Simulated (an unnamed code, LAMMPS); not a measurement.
# Convergence of a linear-scaling basis for 47In2O3-53ZnO (mol %) with crystalline order left by the classical run (65 atoms)

Wanted: errors and times of a linear-scaling basis for 47In2O3-53ZnO (mol %) with crystalline order left by the classical run (65 atoms). A setting counts as converged where the r.m.s. difference of forces stays under 1 % of the r.m.s. force.

Program: the unnamed code. Level of theory: Kohn-Sham DFT, PBE, PAW (set soft_2), plane waves. Results are calculated unless marked as measured.

This is a report of a sequence of runs, with most program output left out.

## 1. The starting structure

The cell holds 65 atoms: 18 In, 10 Zn and 37 O. Cell: a = 9.494 Å, b = 9.494 Å, c = 9.494 Å, α = 90.0°, β = 90.0°, γ = 90.0°. 65 atoms (18 Sc, 10 Zn, 37 O) placed at random at 4.13 g/cm³, melted at 5000 K for 10 ps at fixed volume with the Morse and Coulomb pair potential with partial charges (Pedone, Malavasi, Menziani, Cormack and Segre, J. Phys. Chem. B 110, 11780 (2006)). Quenched from 5000 K to 300 K at 10 K/ps and fixed volume, held 10 ps at zero pressure, then minimised at fixed cell. Then Sc was replaced by In and the cell scaled by 1.027 (the potential has no terms for the new elements, so the cell is a start for a DFT relaxation).

Before any run, some limits are plain. The quench rate of 10 K/ps is orders of magnitude faster than experiment, which tends to freeze in extra defects. The network of bonds at the start is that of the classical potential that made the cell, and needn't be the one that DFT or experiment would give.

## 2. The classical run that made the cell

A classical potential makes the cell, at a small fraction of what the same run would cost in DFT.

This step: classical MD, Morse and Coulomb pair potential with partial charges (Pedone, Malavasi, Menziani, Cormack and Segre, J. Phys. Chem. B 110, 11780 (2006)) (LAMMPS 22 Jul 2025 - Update 4).

Input file in.lmp:

```
# melt-quench of Sc18Zn10O37
units metal
atom_style charge
boundary p p p
region box block 0 9.3798 0 9.3798 0 9.3798
create_box 3 box
mass 1 44.9559   # Sc
mass 2 65.3800   # Zn
mass 3 15.9990   # O
create_atoms 1 random 18 57950 NULL overlap 1.5 maxtry 2000
create_atoms 2 random 10 57957 NULL overlap 1.5 maxtry 2000
create_atoms 3 random 37 57964 NULL overlap 1.5 maxtry 2000
pair_style hybrid/overlay pedone 5.5 coul/long 8.0
pair_coeff * * coul/long
pair_coeff 1 3 pedone 0.000333 3.144445 3.200000 2.6   # Sc-O
pair_coeff 2 3 pedone 0.001221 3.150679 2.851850 1   # Zn-O
pair_coeff 3 3 pedone 0.042395 1.379316 3.618701 22   # O-O
set type 1 charge 1.8
set type 2 charge 1.2
set type 3 charge -1.2
kspace_style pppm 1.0e-4
neigh_modify delay 0 every 1 check yes
thermo_style custom step time temp pe press density
thermo_modify norm yes
timestep 0.002
thermo 100
min_style cg
minimize 1e-4 1e-4 200 2000
reset_timestep 0
velocity all create 5000 57951 mom yes dist gaussian
fix lim all nve/limit 0.05
fix lan all langevin 5000 5000 0.2 57952 zero yes
thermo 500
run 1000 post no
# [... 10 lines left out ...]
thermo 1666
fix md all npt temp 300 300 0.2 iso 0 0 2
run 5000 post no
unfix md
thermo 100
min_style cg
minimize 0 1e-3 2000 20000
write_dump all custom glass.dump id type xs ys zs modify sort id
```

Started as:

```console
lmp -in in.lmp -log none -nocite
```

## 3. Plane-wave single point

The first run uses the default basis; a harder plane-wave run follows as the reference for the support functions.

Input file input.yaml:

```yaml
crystal:
  lattice:
    - [9.49404, 0.0, 0.0]
    - [0.0, 9.49404, 0.0]
    - [0.0, 0.0, 9.49404]
  atoms:
    - { symbol: In, position: [0.99815, 0.62864, 0.59188] }
    - { symbol: In, position: [0.70782, 0.14989, 0.40559] }
    - { symbol: In, position: [0.3083, 0.63876, 0.4192] }
    - { symbol: In, position: [0.19772, 0.1694, 0.08839] }
    - { symbol: In, position: [0.48591, 0.3256, 0.91898] }
    - { symbol: In, position: [0.44848, 0.99336, 0.94525] }
    - { symbol: In, position: [0.56726, 0.66486, 0.76771] }
    - { symbol: In, position: [0.44573, 0.31772, 0.25372] }
[... 53 atom lines left out ...]
    - { symbol: O, position: [0.22205, 0.00648, 0.92373] }
    - { symbol: O, position: [0.21475, 0.30524, 0.59408] }
    - { symbol: O, position: [0.6782, 0.33157, 0.27011] }
    - { symbol: O, position: [0.72273, 0.98293, 0.55984] }
kpoints:
  mp_grid: { grid: [2, 2, 2] }
hamiltonian:
  xc: pbe
scf:
  occupations: { method: gaussian, width: 0.025 }
output:
  forces: true
  stress: true
  populations: intrinsic
  dos:
    method: { smearing: { sigma: 0.08 } }
    de: 0.1
    projected: { site_lists: { In: [In], O: [O], Zn: [Zn] } }
  eigenvalues: true
  write_density: true
  write_potential: true
  volumetric_format: npy
  elf: true
```

Started as:

```console
dft run input.yaml --threads 4 --pin off --max-ram 8192MiB --backend cpu --events-out ev --progress --plain --runs-dir out
```

The job ended after 2.1 min (4 threads of Arm Neoverse V2, shared host; peak memory 6.1 GiB).

Read from the output:

```yaml
free_energy: -154944.4124 eV
free_energy_per_atom: -2383.7602 eV/atom
scf_cycles: 10
pressure: 1.86 GPa
r_m_s_force_component: 0.313 eV/Å
longest_force: 1.458 eV/Å
fermi_energy: 8.239 eV
spacing_of_highest_filled_and_lowest_empty_level: 0.4255 eV
```

The r.m.s. force component of 0.31 eV/Å sets the scale for the differences below.

## 4. Plane waves at 750 eV (750 eV)

The grid of the support functions holds more waves than the default cutoff, so they are judged against a harder plane-wave run.

input.yaml, the sections that differ from step 3:

```yaml
output:
  forces: true
  eigenvalues: true
basis:
  ecutwfc: "750 eV"
# crystal, kpoints, hamiltonian, scf: as in step 3
```

It took 3 min on 4 threads; peak memory 5.7 GiB.

The program notes that it cut back its work space to fit the memory limit.

Forces differ from the reference by 1.3 meV/Å r.m.s., 0.43 % of their size, within a tolerance of 1 %; the energy by -5.3 meV/atom. It took 3 min and 10 cycles; the reference's time can't be set against it, since the two runs asked for unlike analyses.

## 5. Support functions medium

The cell is solved in localised support functions. The level medium gives here a grid of 54×54×54 points and a radius of 3.66 Å. Besides, the program derives a nominal cutoff of 464 eV for this run, against the reference's 750.

This step: Kohn-Sham DFT, PBE, PAW (set soft_2), localised support functions (medium) (unnamed code).

input.yaml, the sections that differ from step 4:

```yaml
scf:
  occupations: { method: gaussian, width: 0.025 }
  eigensolver: { kind: { support_functions: { accuracy: medium } } }
  max_iter: 150
output:
  forces: true
# crystal, kpoints, hamiltonian: as in step 4
# basis: removed
```

Elapsed: 2.2 min, on 4 threads; peak memory 3 GiB; 8 min of CPU time.

The program notes that the band table was not solved further than the SCF left it and it switched symmetry off.

Keys that differ from the reference: basis.ecutwfc removed, support_functions.accuracy = "medium" and scf.max_iter = 150.

Forces differ from the reference by 0.43 meV/Å r.m.s., 0.14 % of their size, well within a tolerance of 1 %; the energy by -0.70 meV/atom. It took 0.75 times the reference's time (shared host, so rough).

## 6. Support functions low

The level low is asked for. Here it resolves to the same grid and radius as in the run with support functions medium, so the basis is not new. Besides, the program derives a nominal cutoff of 420 eV for this run, against the reference's 750.

This step: Kohn-Sham DFT, PBE, PAW (set soft_2), localised support functions (low) (unnamed code).

input.yaml, the sections that differ from step 5:

```yaml
scf:
  occupations: { method: gaussian, width: 0.025 }
  eigensolver: { kind: { support_functions: { accuracy: low } } }
  max_iter: 150
# crystal, kpoints, hamiltonian, output: as in step 5
```

Elapsed: 2.1 min, on 4 threads; peak memory 3 GiB; 7.5 min of CPU time.

Keys that differ from the reference: basis.ecutwfc removed, support_functions.accuracy = "low" and scf.max_iter = 150.

Forces differ from the reference by 0.50 meV/Å r.m.s., 0.16 % of their size, well within a tolerance of 1 %; the energy by -0.69 meV/atom. It took 0.70 times the reference's time (shared host, so rough).

## 7. Support functions medium, spacing 0.33 Å (grid laid 0.316 Å)

The grid spacing sets how fine a wave the support functions can hold. The typed value is an upper bound: the grid laid has 30×30×30 points, 0.316 Å apart at most. Besides, the program derives a nominal cutoff of 464 eV for this run, against the reference's 750.

This step: Kohn-Sham DFT, PBE, PAW (set soft_2), localised support functions (medium) (unnamed code).

input.yaml, the sections that differ from step 6:

```yaml
scf:
  occupations: { method: gaussian, width: 0.025 }
  eigensolver: { kind: { support_functions: { accuracy: medium, spacing: 0.33 } } }
  max_iter: 150
# crystal, kpoints, hamiltonian, output: as in step 6
```

It took 83 s on 4 threads; peak memory 1.8 GiB; 4.6 min of CPU time.

The program notes that the forces don't sum to zero within tolerance and the grid leaves an egg-box force.

Forces differ from the reference by 52 meV/Å r.m.s., 17 % of their size, far over a tolerance of 1 %; the energy by +34 meV/atom and the gap by -0.035 eV. It took 0.47 times the reference's time (shared host, so rough). The setting is coarser than the default on purpose.

## 8. Support functions medium, spacing 0.275 Å (grid laid 0.264 Å)

The grid spacing sets how fine a wave the support functions can hold. The typed value is an upper bound: the grid laid has 36×36×36 points, 0.264 Å apart at most. Besides, the program derives a nominal cutoff of 464 eV for this run, against the reference's 750.

input.yaml, the sections that differ from step 7:

```yaml
scf:
  occupations: { method: gaussian, width: 0.025 }
  eigensolver: { kind: { support_functions: { accuracy: medium, spacing: 0.275 } } }
  max_iter: 150
# crystal, kpoints, hamiltonian, output: as in step 7
```

Wall time 1.8 min (4 threads); peak memory 2 GiB.

Forces differ from the reference by 17 meV/Å r.m.s., 5.5 % of their size, far over a tolerance of 1 %; the energy by -6.4 meV/atom. It took 0.60 times the reference's time (shared host, so rough). The setting is coarser than the default on purpose.

## 9. Support functions medium, spacing 0.238 Å (grid laid 0.198 Å)

The grid spacing sets how fine a wave the support functions can hold. The typed value is an upper bound: the grid laid has 48×48×48 points, 0.198 Å apart at most. Besides, the program derives a nominal cutoff of 464 eV for this run, against the reference's 750.

input.yaml, the sections that differ from step 8:

```yaml
scf:
  occupations: { method: gaussian, width: 0.025 }
  eigensolver: { kind: { support_functions: { accuracy: medium, spacing: 0.238 } } }
  max_iter: 150
# crystal, kpoints, hamiltonian, output: as in step 8
```

Elapsed: 2 min, on 4 threads; peak memory 2.6 GiB; 7.2 min of CPU time.

Forces differ from the reference by 0.5 meV/Å r.m.s., 0.16 % of their size, well within a tolerance of 1 %; the energy by -0.74 meV/atom. It took 0.68 times the reference's time (shared host, so rough). The setting is coarser than the default on purpose.

## 10. Cost against change

Differences are against the plane-wave reference (Kohn-Sham DFT, PBE, PAW (set soft_2), plane waves), whose r.m.s. force component is 0.313 eV/Å. Energies are set beside the reference only for runs with its functional, potentials and electron count. Times are for 4 threads of Arm Neoverse V2, shared host. The reference's time includes the DOS, ELF, the stress and grids, which some other runs skip.

```
                           run  Δ force, r.m.s. (meV/Å)  share of r.m.s. force (%)  Δ energy (meV/atom)  Δ gap (eV)  cycles     time  host memory (GiB)
                     reference                        -                          -                    -           -      10  2.1 min                6.1
plane waves at 750 eV (750 eV)                     1.34                      0.427                -5.35      0.0017      10    3 min                5.7
```

## 11. The ladder side by side

Differences are against the run with plane waves at 750 eV (Kohn-Sham DFT, PBE, PAW (set soft_2), plane waves), whose r.m.s. force component is 0.313 eV/Å. Energies are set beside the reference only for runs with its functional, potentials and electron count. Times are for 4 threads of Arm Neoverse V2, shared host.

```
                                                          run  Δ force, r.m.s. (meV/Å)  share of r.m.s. force (%)  Δ energy (meV/atom)  Δ gap (eV)  cycles     time  host memory (GiB)
                                                    reference                        -                          -                    -           -      10    3 min                5.7
                                     support functions medium                    0.432                      0.138               -0.697      4.0e-4      15  2.2 min                3.0
                                        support functions low                    0.499                      0.160               -0.691      2.0e-4      13  2.1 min                3.0
 support functions medium, spacing 0.33 Å (grid laid 0.316 Å)                     52.1                       16.7                 34.3     -0.0351      15     83 s                1.8
support functions medium, spacing 0.275 Å (grid laid 0.264 Å)                     17.1                       5.46                -6.39      1.0e-4      18  1.8 min                2.0
support functions medium, spacing 0.238 Å (grid laid 0.198 Å)                      0.5                      0.160               -0.742      4.0e-4      14    2 min                2.6
```

(Continued in part 2 of 2.)

[Logs are printed without paths, hosts, clocks, repeated set-up lines and the standing remarks that a program may print on its own settings, such as how far it seeks lower states.]

[Hosts, paths, dates, database ids (printed as entryN), source tags and the programs' standing remarks are cut or masked in the printed files.]
